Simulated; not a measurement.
## GaN (P6_3mc): relaxing the cell for a phonon run

Symmetry: P6_3mc, No. 186, hexagonal system. The conventional cell has a = 3.152 Å, b = 3.152 Å, c = 5.138 Å, α = 90.00°, β = 90.00°, γ = 120.00°. Nearest to Ga lie 4 N at 1.93 Å. Nearest to N lie 4 Ga at 1.93 Å. Farther neighbours and most contacts between anions are not listed.

```
method                                       : DFT LDA, scalar-relativistic, plane waves, PAW; PAW set soft_1
program                                      : unnamed code
settings of one run                          : cutoff 420 eV, 12×12×8 k-mesh, fixed occupations, PAW set soft 1
cost                                         : 4 runs, 8.9 s in all on 8 threads of AMD EPYC 7B13 (Zen 3), shared host (the runs of this entry)
notes                                        : The database entry behind the starting cell differs from later determinations by our own check (about 0.3 % short, ideal inner coordinate). The PAW files were made for PBE and serve the other functionals too.
space group after relaxation (within 0.01 Å) : P6_3mc
lattice constant a                           : 3.152 Å
lattice constant b                           : 3.152 Å
lattice constant c                           : 5.138 Å
volume per atom                              : 11.1 Å³
gap on the k-mesh                            : 2.13 eV
```

The largest force component left is 0.0084 meV/Å and the pressure is 0.000 GPa, within the tolerances set. The cell now holds 11.05 Å³/atom. The relaxation keeps the symmetry of its start, so it says nothing on stability against lower symmetry.

[Logs are printed without paths, hosts, clocks, repeated set-up lines and the standing remarks that a program may print on its own settings, such as how far it seeks lower states.]

[Hosts, paths, dates, database ids (printed as entryN), source tags and the programs' standing remarks are cut or masked in the printed files.]
